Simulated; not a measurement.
## WSe2 (layered bulk) (P6_3/mmc): a band-gap study from PBEsol to G0W0 at the band limit

Wanted: the gap of WSe2 (layered bulk) (P6_3/mmc) by functionals, hybrids and G0W0, carried to the basis limit, with what remains uncertain.

Calculated with an electronic-structure code; density functionals, hybrids, G0W0, plane waves, PAW.

**The experiments to reproduce.**

- Gap 1.65 eV: direct gap (A transition); photoreflectance; 295 K; bulk crystal (commercial Bridgman-grown bulk crystal) (“Photoacoustic and modulated reflectance studies of indirect and direct band gap in van der Waals crystals”, 2017, pmc:5684221).

- Gap 1.3 eV: indirect gap, valence band maximum at Gamma to conduction band minimum at Q (between Gamma and K); time-resolved ARPES, 1.59 eV pump and 30 eV probe; bulk crystal (“Time-resolved XUV ARPES with tunable 24–33 eV laser pulses at 30 meV resolution”, 2019, pmc:6684652).

- Gap 1.614 eV: optical gap from dominant PL peak (768 nm); photoluminescence, 532 nm excitation; 300 K; film (about 10 nm thick film by selenisation of sputtered W on SiO2/Si) (“Growth of Large Area WSe2 and Observation of Photogenerated Inversion Layer in DMOS Configuration”, 2024, arxiv:2410.19127).

### 1. Starting point

The structure is hexagonal, space group P6_3/mmc (No. 194). Conventional cell: a = 3.320 Å, b = 3.320 Å, c = 13.080 Å, α = 90.00°, β = 90.00°, γ = 120.00°. W has 6 Se at 2.54 Å nearest. Se has 3 W at 2.54 Å nearest. Farther neighbours and most contacts between anions are not listed.

The start is a generated structure, not a measured one. Spin-orbit coupling is left out unless a step names it.

### 2. Relaxing the structure

Gaps follow bond lengths, so the structure is brought to rest first.

This step: DFT, PBEsol-D3(BJ), plane waves, PAW; PAW set soft_1.

Input file input.yaml:

```yaml
crystal:
  lattice:
    - [3.32, 0.0, 0.0]
    - [-1.66, 2.8752043406, 0.0]
    - [0.0, 0.0, 13.0799999995]
  atoms:
    - { symbol: W, position: [0.3333333333, 0.6666666667, 0.25] }
    - { symbol: Se, position: [0.6666666667, 0.3333333333, 0.377675841] }
    - { symbol: Se, position: [0.6666666667, 0.3333333333, 0.122324159] }
    - { symbol: W, position: [0.6666666667, 0.3333333333, 0.75] }
    - { symbol: Se, position: [0.3333333333, 0.6666666667, 0.877675841] }
    - { symbol: Se, position: [0.3333333333, 0.6666666667, 0.622324159] }
kpoints:
  mp_grid: { grid: [9, 9, 2] }
hamiltonian:
  xc: pbesol
  dispersion: d3bj
  pseudopotentials: { kind: paw, paw: { folder: soft_1 }, xc_functional: pbe }
scf:
  occupations: { method: fermi_dirac, width: 0.02 }
relax:
  f_tol: 0.01
  max_steps: 100
  cell: {}
```

The run is started by

```sh
> dft run input.yaml --threads 3 --pin off --max-ram 92160MiB --backend cuda --events-out ev --progress --plain --runs-dir out --devices 1 --max-vram 13GiB
```

Numbers of over 12 decimals in the logs are rounded to 6 here.

Output:

```text
GPUs: using 1 of 1 available (devices: 1).
Engine: dft, x86_64-unknown-linux-gnu
Pseudopotentials: kind: paw
Pseudopotential: W, paw, valence charge 14, recommended cutoff 420 eV (normal), soft_1/W.paw
Pseudopotential: Se, paw, valence charge 16, recommended cutoff 420 eV (normal), soft_1/Se.paw
Functional definition: PBEsol
  exchange = pbesol_x
  correlation = pbesol_c
device memory: the entry about to start is reckoned to put 2.2 GiB on a device that reports 45.3 GiB free (of which the cap on the GPU budget leaves the run 13.0 GiB)
GPU FFT provider: cuFFT
GPU libraries: cuBLAS 13.8.2, cuFFT 12.4.0, cuSOLVER 12.3.4
Crystal: 6 atoms, lattice volume = 124.857 Å³
Basis set: ecut = 420 eV, 2503 PW (Γ), exchange–correlation on 48×48×180 points (8 copies of the dense FFT grid, shifted against one another)
Bands: 56, of which v1, the nominal top of the filled ones, is band 46 counted from 1 (45 counted from 0)
Symmetry: 24 space group operations
Space group: P63/mmc (ITA 194), of the structure as read, at distance tolerance 5.0e-5 Å
k-points: 24 of 162
Non-local potential: W, projectors of the file, l = 0: 3, l = 1: 2, l = 2: 2, l = 3: 1
Non-local potential: Se, projectors of the file, l = 0: 2, l = 1: 2, l = 2: 3, l = 3: 1
PAW form: soft (Blöchl's): semilocal exchange-correlation on the pseudo side does not see the compensation charge
PAW frozen core: W, regenerated for the run's functional, and the local potential with it (the file was generated under x = pbe(κ = 0.804, μ = 0.219515), c = pbe(β = 0.066725))
PAW frozen core: Se, regenerated for the run's functional, and the local potential with it (the file was generated under x = pbe(κ = 0.804, μ = 0.219515), c = pbe(β = 0.066725))
PAW one-centre angular grid: W, 590 points (default); XC on 64 Gauss nodes
PAW one-centre angular grid: Se, 590 points (default); XC on 64 Gauss nodes
Initial density: superposition of atomic densities (chi_scale 0.1, normalization cell, long waves kept (reshape's long-wave potential 0.04 eV rms))
Initial wavefunctions: pseudopotential atomic-orbital guess
GPU buffer pool allocated for 51840 grid points (all kernels)
GPU transforms: local potential and band sums: pruned to the plane-wave sphere, on 24×24×90
Functional: x = pbesol(κ = 0.804, μ = 0.123457), c = pbesol(β = 0.046)
SCF iter   1: F=—  HF=-42219.162309 eV  |F-HF|=—  |Δ(HF+E_count)|=         —  Δρ=3.55e-2  dr2=5.25e0  ethr=3.10e-3  ⟨swp⟩=6.8  Hψ=4920  notcnv=0
preconditioner: auto → Resta (q_TF=auto, 2.593 Å⁻¹)  ε∞=6.1  [insulator: Δε(μ)=0.771 eV  Ē_g=8.852 eV  σ=0.020 eV  W_gap=1.00  n_scr=40 (ndim 8)  ℏωp=19.9 eV  f_vac=0.026  D(μ)=0.00/eV (n_scr^D=0)  ε∞_Penn≈6.1]
[...]
basis re-selected at this cell: Δ(F+E_penalty+E_count) = +2.663e-3 eV, ΔP = -0.007 GPa vs the last step (what re-selecting the basis moved, of the pressure what is left beyond the Pulay correction that the steps carried, after the strain that the cell walked since its last selection, with what the two solves' SCF thresholds leave and, on support functions, any second-order correction that the steps lacked; it is no m [...]
SCF converged after 7 iterations
Free energy (F): -42218.349484 eV
Harris-Foulkes:  -42218.349484 eV  (|F-HF|=1.46e-11)
Internal energy: -42218.349484 eV  (E = F + TS)
E sigma→0 (E₀):  -42218.349484 eV
Fermi energy:    14.371202 eV
--- Per-component energies (eV) ---
  E_band       = -1603.286768
  E_kinetic    = 1295.703205
  E_local      = -11272.070305  (includes V_loc(G=0)·N_el)
  E_nonlocal   = -1455.828907
  E_hartree    = 5871.514159
  E_xc         = -874.490432
  E_vxc        = -829.481498  (∫ρ·V_xc dr)
  E_paw        = -25247.278927  (= ΣΔE_a)
  E_vpaw       = -1084.636528  (= ΣTr[D̂ρ^β])
  E_aug_tail   = -0.001149  (compensation charges beyond the density's cutoff)
  E_ewald      = -10537.513878
  E_disp       = -2.860772  (pairwise vdW)
  E_core_change = 4.477523  (= ΣΔE_core)
  E_smearing   = -0.000000  (= −TS)
  E_closure    = 0.000000  (closes the sum)
  Σ components = -42218.349484   (vs F -42218.349484, Δ=0.00e0)
--- Forces (eV/Å), atoms counted from 1 ---
  atom   1  W     -0.00000000     0.00000000    -0.00000000
  atom   2  Se     0.00000000    -0.00000000     0.00056873
  atom   3  Se     0.00000000    -0.00000000    -0.00056873
  atom   4  W      0.00000000    -0.00000000     0.00000000
  atom   5  Se     0.00000000     0.00000000     0.00056873
  atom   6  Se    -0.00000000     0.00000000    -0.00056873
  max |Σ_I F_I| component: 1.27e-17 eV/Å
--- Stress (GPa, compression-positive) ---
       -0.016234       0.000000      -0.000000
        0.000000      -0.016234       0.000000
       -0.000000       0.000000      -0.002811
  P = ⅓ Tr σ = -0.0118 GPa (-0.118 kbar)
--- Band table (eV; the first three rows and the last of 24) ---
  k-point 0: bands = [... 42 lower, 12.5040, 12.5093, 13.2007, 13.9835, 16.6451, 16.6451, 16.6619, 16.6619, ... 6 higher]
  k-point 1: bands = [... 42 lower, 12.4531, 12.4531, 13.7969, 13.7969, 16.6339, 16.6339, 16.6339, 16.6339, ... 6 higher]
  k-point 2: bands = [... 42 lower, 12.3352, 12.5790, 13.2566, 13.5917, 16.1537, 16.3479, 16.3775, 16.4449, ... 6 higher]
  k-point 23: bands = [... 42 lower, 11.0054, 11.0054, 13.4789, 13.4789, 15.4106, 15.4106, 16.1625, 16.1625, ... 6 higher]
--- Relaxed structure (6 steps of the walk, 6 accepted, 1 SCFs on fresh bases) ---
  F+E_penalty+E_count = -42218.34948388 eV   max|allowed force component| = 5.687e-4 eV/Å   (the final SCF, on the basis selected at the relaxed cell)
  cell:  # Å, volume = 112.2063 Å³
    - [3.230675, 0.0, 0]
    - [-1.615338, 2.797847, 0]
    - [0, 0, 12.413664]
  atoms:
    - { symbol: W, position: [0.333333, 0.666667, 0.250000] }
    - { symbol: Se, position: [0.666667, 0.333333, 0.385415] }
    - { symbol: Se, position: [0.666667, 0.333333, 0.114585] }
    - { symbol: W, position: [0.666667, 0.333333, 0.750000] }
    - { symbol: Se, position: [0.333333, 0.666667, 0.885415] }
    - { symbol: Se, position: [0.333333, 0.666667, 0.614585] }
```

Run time: 16 s. Hardware: 1 × NVIDIA H100 80GB HBM3 (shared by 6 runs) with 3 threads of AMD EPYC 7R13 (Zen 3), shared host; peak memory 0.98 GiB; 11 s of CPU time.

Step by step:

```
step  energy less that of the first step (eV)  largest force component (eV/Å)  pressure (GPa)  volume (Å³)
   1                                   0.0000                          0.2343           -6.70       124.86
   2                                  -0.1320                          0.2403            4.67       110.04
   3                                  -0.2273                          0.2021           -0.25       110.60
   4                                  -0.2373                          0.0017           -0.84       113.79
   5                                  -0.2400                          0.1389            0.75       111.93
   6                                  -0.2423                          0.0001            0.00       112.21
  7*                                  -0.2397                          0.0006           -0.01       112.21
```

Relaxation steps marked * repeat the geometry before them on a plane-wave basis chosen anew for their cell, so energy and pressure can jump there.

Forces are held to the 24 operations that the run works with; a distortion that breaks them can't arise in this run.

```
conventional cell, symmetrised  before   after   change
                         a (Å)   3.320   3.231   -2.7 %
                         b (Å)   3.320   3.231   -2.7 %
                         c (Å)  13.080  12.414   -5.1 %
              volume (Å³/atom)   20.81   18.70  -10.1 %
```

The atoms that moved most (Å, as changes of fractional coordinates times the final cell):

```
atom     dx     dy      dz  length
 Se6  0.000  0.000  -0.096   0.096
 Se5  0.000  0.000   0.096   0.096
 Se3  0.000  0.000  -0.096   0.096
 Se2  0.000  0.000   0.096   0.096
```

The relaxed structure:

```xyz
6
Lattice="3.2307 0.0000 0.0000 -1.6153 2.7978 0.0000 0.0000 0.0000 12.4137" Properties=species:S:1:pos:R:3 pbc="T T T"
W     0.0000    1.8652    3.1034
Se    1.6153    0.9326    4.7844
Se    1.6153    0.9326    1.4224
W     1.6153    0.9326    9.3102
Se    0.0000    1.8652   10.9912
Se    0.0000    1.8652    7.6293
```

### 3. PBEsol bands

Levels along a band path, at the cheap level, show where the edges lie and whether the meshes to come will hold them.

This step: DFT, PBEsol, plane waves, PAW; PAW set soft_1.

Input file input.yaml:

```yaml
crystal:
  lattice:
    - [3.2306754271, 0.0, 0.0]
    - [-1.6153377135, 2.7978469912, 0.0]
    - [0.0, 0.0, 12.4136638]
  atoms:
    - { symbol: W, position: [0.3333333333, 0.6666666667, 0.25] }
    - { symbol: Se, position: [0.6666666667, 0.3333333333, 0.3854146476] }
    - { symbol: Se, position: [0.6666666667, 0.3333333333, 0.1145853524] }
    - { symbol: W, position: [0.6666666667, 0.3333333333, 0.75] }
    - { symbol: Se, position: [0.3333333333, 0.6666666667, 0.8854146476] }
    - { symbol: Se, position: [0.3333333333, 0.6666666667, 0.6145853524] }
kpoints:
  mp_grid: { grid: [12, 12, 2] }
  band_path:
    path:
      - [[0.0, 0.0, 0.0], [0.5, 0.0, 0.0], [0.33333333, 0.33333333, 0.0], [0.0, 0.0, 0.0], [0.0, 0.0, 0.5], [0.5, 0.0, 0.5], [0.33333333, 0.33333333, 0.5], [0.0, 0.0, 0.5]]
      - [[0.5, 0.0, 0.5], [0.5, 0.0, 0.0]]
      - [[0.33333333, 0.33333333, 0.5], [0.33333333, 0.33333333, 0.0]]
    npoints: 10
hamiltonian:
  xc: pbesol
  pseudopotentials: { kind: paw, paw: { folder: soft_1 }, xc_functional: pbe }
scf:
  occupations: { method: fermi_dirac, width: 0.02 }
  n_extra_bands: 6
output:
  eigenvalues: true
  forces: true
  stress: true
  write_density: true
  write_potential: true
  elf: true
  volumetric_format: npy
```

Output:

```text
[...]
GPUs: using 1 of 1 available (devices: 1).
[...]
GPU FFT provider: cuFFT
GPU libraries: cuBLAS 13.8.2, cuFFT 12.4.0, cuSOLVER 12.3.4
Crystal: 6 atoms, lattice volume = 112.206 Å³
Basis set: ecut = 420 eV, 2249 PW (Γ), exchange–correlation on 48×48×180 points (8 copies of the dense FFT grid, shifted against one another)
Bands: 52, of which v1, the nominal top of the filled ones, is band 46 counted from 1 (45 counted from 0)
Symmetry: 24 space group operations
[...]
k-points: 38 of 288
[...]
GPU buffer pool allocated for 51840 grid points (all kernels)
[...]
SCF iter   1: F=—  HF=-42216.791955 eV  |F-HF|=—  |Δ(HF+E_count)|=         —  Δρ=3.98e-2  dr2=6.87e0  ethr=3.10e-3  ⟨swp⟩=6.0  Hψ=6991  notcnv=0
[...]
SCF iter   8: F=-42215.489006 eV  HF=-42215.489006 eV  |F-HF|=1.16e-7  |Δ(HF+E_count)|=   2.56e-6  Δρ=1.14e-5  dr2=9.31e-8  ethr=1.09e-10  ⟨swp⟩=10.6  Hψ=16568  notcnv=0
SCF 1 converged in 8 iterations: F = -42215.489006 eV  dr2 = 9.31e-8
[...]
NSCF: frozen V_eff on 93 k-points
SCF converged after 8 iterations
Free energy (F): -42215.489006 eV
[...]
Internal energy: -42215.489006 eV  (E = F + TS)
E sigma→0 (E₀):  -42215.489006 eV
Fermi energy:    14.318520 eV
[...]
--- Forces (eV/Å), atoms counted from 1 ---
  atom   1  W     -0.00000000     0.00000000     0.00000000
  atom   2  Se     0.00000000    -0.00000000    -0.01572896
  atom   3  Se     0.00000000    -0.00000000     0.01572896
  atom   4  W      0.00000000    -0.00000000     0.00000000
  atom   5  Se    -0.00000000     0.00000000    -0.01572896
  atom   6  Se    -0.00000000     0.00000000     0.01572896
  max |Σ_I F_I| component: 1.39e-17 eV/Å
--- Stress (GPa, compression-positive) ---
        4.140330      -0.000000       0.000000
       -0.000000       4.140330       0.000000
        0.000000       0.000000       4.257871
  P = ⅓ Tr σ = 4.1795 GPa (41.795 kbar)
--- Band table (eV; the first three rows and the last of 38) ---
  k-point 0: bands = [... 42 lower, 12.5041, 12.5093, 13.2007, 13.9836, 16.6451, 16.6451, 16.6619, 16.6619, ... 2 higher]
  k-point 1: bands = [... 42 lower, 12.4531, 12.4531, 13.7970, 13.7970, 16.6339, 16.6339, 16.6339, 16.6339, ... 2 higher]
  k-point 2: bands = [... 42 lower, 12.4176, 12.5533, 13.2999, 13.7611, 16.4284, 16.4716, 16.4891, 16.5055, ... 2 higher]
  k-point 37: bands = [... 42 lower, 11.0054, 11.0054, 13.4789, 13.4789, 15.4107, 15.4107, 16.1625, 16.1625, ... 2 higher]
```

Wall time 11 s (1 × NVIDIA H100 80GB HBM3 (shared by 6 runs) with 3 threads); peak memory 1 GiB; 6.6 s of CPU time.

Reading the cycles: dr2 is the Hartree energy of the density residual (eV), the measure of convergence; HF is the Harris–Foulkes estimate of the energy, which meets the free energy F at convergence.

This step gave:

| Property | Result |
| --- | --- |
| pressure | 4.180 GPa |
| filled bands | 46 |
| gap | 0.7057 eV |
| valence top at | Γ |
| conduction bottom at | k = (0.167, 0.167, 0.000) |
| least direct gap | 1.653 eV |

The gap is indirect, with the least direct gap 0.95 eV higher. The pressure of 4 GPa says that this functional would expand the cell; it is kept.

The electronic bands at the labelled points (eV, zero at the top of the highest nominally filled band):

```
    point  band 43  band 44  band 45  band 46  band 47  band 48  band 49  band 50
        Γ    -1.48    -1.47    -0.78     0.00     2.66     2.66     2.68     2.68
  halfway    -1.82    -1.62    -1.56    -1.42     1.18     1.89     2.28     2.28
        M    -1.68    -1.46    -1.44    -1.00     2.19     2.24     2.30     2.80
  halfway    -2.88    -2.31    -1.08    -0.62     1.87     2.07     2.15     2.63
        K    -2.61    -2.61    -0.67    -0.25     1.40     1.43     1.43     2.99
  halfway    -1.75    -1.63    -1.30    -1.19     0.71     1.90     1.97     2.00
        Γ    -1.48    -1.47    -0.78     0.00     2.66     2.66     2.68     2.68
  halfway    -1.49    -1.49    -0.48    -0.04     2.66     2.66     2.66     2.66
        A    -1.53    -1.53    -0.19    -0.19     2.65     2.65     2.65     2.65
  halfway    -1.89    -1.89    -1.43    -1.43     1.68     1.68     2.07     2.07
        L    -1.53    -1.53    -1.23    -1.23     2.26     2.26     2.55     2.55
  halfway    -2.77    -2.77    -0.84    -0.84     1.98     1.98     2.56     2.56
        H    -2.98    -2.98    -0.50    -0.50     1.43     1.43     2.18     2.18
  halfway    -1.81    -1.81    -1.23    -1.23     1.22     1.22     2.18     2.18
        A    -1.53    -1.53    -0.19    -0.19     2.65     2.65     2.65     2.65
jump to L    -1.53    -1.53    -1.23    -1.23     2.26     2.26     2.55     2.55
  halfway    -1.62    -1.46    -1.39    -1.07     2.24     2.28     2.31     2.74
        M    -1.68    -1.46    -1.44    -1.00     2.19     2.24     2.30     2.80
jump to H    -2.98    -2.98    -0.50    -0.50     1.43     1.43     2.18     2.18
  halfway    -2.75    -2.75    -0.62    -0.34     1.43     1.43     1.63     2.81
        K    -2.61    -2.61    -0.67    -0.25     1.40     1.43     1.43     2.99
```

ELF in the ac plane at fractional y = 0.333, with atoms of Se and W within 0.2 Å of it. It is the smooth field of the valence electrons, not physical close to the nuclei.

Values, 24 rows by 14 columns, each cell a mean:
```
0.27 0.39 0.45 0.44 0.34 0.21 0.12 0.08 0.07 0.07 0.07 0.07 0.08 0.14
0.61 0.70 0.72 0.71 0.65 0.52 0.34 0.19 0.10 0.06 0.07 0.12 0.24 0.43
0.67 0.70 0.71 0.70 0.68 0.62 0.50 0.35 0.24 0.18 0.20 0.27 0.41 0.57
0.62 0.65 0.65 0.65 0.63 0.56 0.43 0.31 0.26 0.24 0.24 0.27 0.35 0.49
0.34 0.44 0.49 0.48 0.39 0.29 0.30 0.42 0.54 0.59 0.57 0.49 0.35 0.27
0.22 0.28 0.35 0.33 0.23 0.29 0.54 0.67 0.52 0.28 0.38 0.62 0.64 0.41
0.23 0.32 0.39 0.36 0.26 0.26 0.45 0.62 0.61 0.50 0.54 0.63 0.55 0.34
0.45 0.54 0.57 0.56 0.50 0.38 0.30 0.31 0.39 0.44 0.42 0.34 0.28 0.32
0.66 0.68 0.68 0.68 0.67 0.61 0.50 0.36 0.26 0.22 0.23 0.29 0.42 0.57
0.67 0.71 0.72 0.72 0.68 0.60 0.46 0.30 0.18 0.14 0.15 0.22 0.36 0.54
0.53 0.64 0.68 0.67 0.58 0.42 0.25 0.12 0.06 0.04 0.05 0.08 0.16 0.32
0.14 0.20 0.25 0.24 0.17 0.12 0.12 0.16 0.21 0.25 0.24 0.19 0.13 0.11
0.22 0.09 0.05 0.06 0.15 0.36 0.56 0.71 0.79 0.82 0.81 0.76 0.65 0.47
0.56 0.27 0.12 0.16 0.42 0.70 0.79 0.80 0.74 0.68 0.70 0.77 0.80 0.76
0.63 0.39 0.22 0.27 0.53 0.72 0.73 0.58 0.30 0.15 0.20 0.44 0.68 0.75
0.58 0.36 0.23 0.27 0.48 0.68 0.73 0.67 0.51 0.39 0.44 0.59 0.71 0.72
0.29 0.19 0.16 0.18 0.24 0.39 0.51 0.57 0.57 0.55 0.56 0.58 0.56 0.46
0.22 0.28 0.33 0.32 0.27 0.22 0.23 0.25 0.26 0.25 0.26 0.26 0.25 0.21
0.22 0.24 0.26 0.26 0.24 0.24 0.30 0.35 0.36 0.36 0.36 0.36 0.33 0.27
0.41 0.24 0.17 0.19 0.33 0.53 0.64 0.67 0.63 0.58 0.60 0.65 0.67 0.61
0.62 0.40 0.24 0.29 0.52 0.71 0.73 0.61 0.38 0.22 0.28 0.49 0.69 0.74
0.62 0.35 0.18 0.23 0.50 0.72 0.76 0.65 0.44 0.29 0.35 0.54 0.72 0.76
0.46 0.19 0.08 0.11 0.32 0.62 0.77 0.83 0.83 0.82 0.83 0.83 0.81 0.72
0.12 0.07 0.06 0.07 0.10 0.20 0.35 0.51 0.62 0.68 0.66 0.58 0.44 0.27
```
Columns run along a (3.2 Å), rows up along c (12.4 Å). Atoms in or near the plane, at fractional coordinates: Se at (0.67, 0.39), Se at (0.67, 0.11), W at (0.67, 0.75).

Electrostatic potential energy in the ac plane at fractional y = 0.333, with atoms of Se and W within 0.2 Å of it. With pseudopotentials it is smooth inside the atoms' cores, unlike the true potential.

Values in eV, 24 rows by 14 columns, each cell a mean:
```
 16  16  16  16  16  17  17  17  17  18  18  17  17  17
 13  10   9   9  11  14  15  17  17  17  17  17  16  15
  8   4   2   2   6  10  14  15  16  16  16  16  15  13
 10   9   7   8   9  11  11  10   8   7   7   9  11  11
 10  12  13  13  11   7  -2 -12 -20 -22 -21 -17  -7   3
  6  12  14  13   9  -3 -19 -28 -29 -29 -29 -29 -25 -11
  7  12  14  13  10   1 -14 -26 -29 -29 -29 -28 -21  -7
 11  12  12  12  11   9   5  -2  -8 -12 -10  -5   2   8
  9   6   4   4   7  11  13  13  13  13  13  13  13  12
  9   5   3   4   7  11  14  16  16  17  17  16  15  13
 14  13  12  12  14  15  16  17  17  18  18  17  17  16
 17  17  17  17  17  17  17  17  17  17  17  17  17  17
 17  17  17  17  17  16  14  12   9   8   9  11  13  15
 13  16  17  16  15  10   2  -3   0   4   2  -2  -1   6
 10  14  16  15  13   4  -4   2  15  18  17  10  -3  -2
 11  13  14  14  12   7  -1  -4   1   5   3  -2  -4   3
  9   8   6   7   8  10  10   8   5   4   4   7   9  10
  4  -1  -4  -4   1   6  10  12  14  14  14  13  12   9
  6   1  -1  -1   3   8  11  12  13  13  13  13  12  10
 11  11  10  10  11  10   7   2  -1  -2  -2   0   4   9
 10  14  15  15  12   5  -3  -1   9  14  12   4  -4   0
 11  15  16  16  13   5  -4   0  12  15  14   6  -4   0
 15  16  17  17  16  13   7   2  -1  -1  -1   0   4  10
 17  17  18  17  17  17  16  15  14  13  14  15  16  16
```
Columns run along a (3.2 Å; values clipped at the 3rd and 97th percentile), rows up along c (12.4 Å). Atoms in or near the plane, at fractional coordinates: Se at (0.67, 0.39), Se at (0.67, 0.11), W at (0.67, 0.75).

[end of part 1 of 2]

[Paths, hosts, dates, memory and timing lines, banners, echoed tables and standing remarks are left out of the program output.]

[Logs are printed without paths, hosts, clocks, repeated set-up lines and the standing remarks that a program may print on its own settings, such as how far it seeks lower states.]

[Runs of the session that timed out or met a known fault of the program may be left out.]

[Cells called generated may have been cut or substituted from an entry of the Crystallography Open Database or the Materials Project.]

[Hosts, paths, dates, database ids (printed as entryN), source tags and the programs' standing remarks are cut or masked in the printed files.]
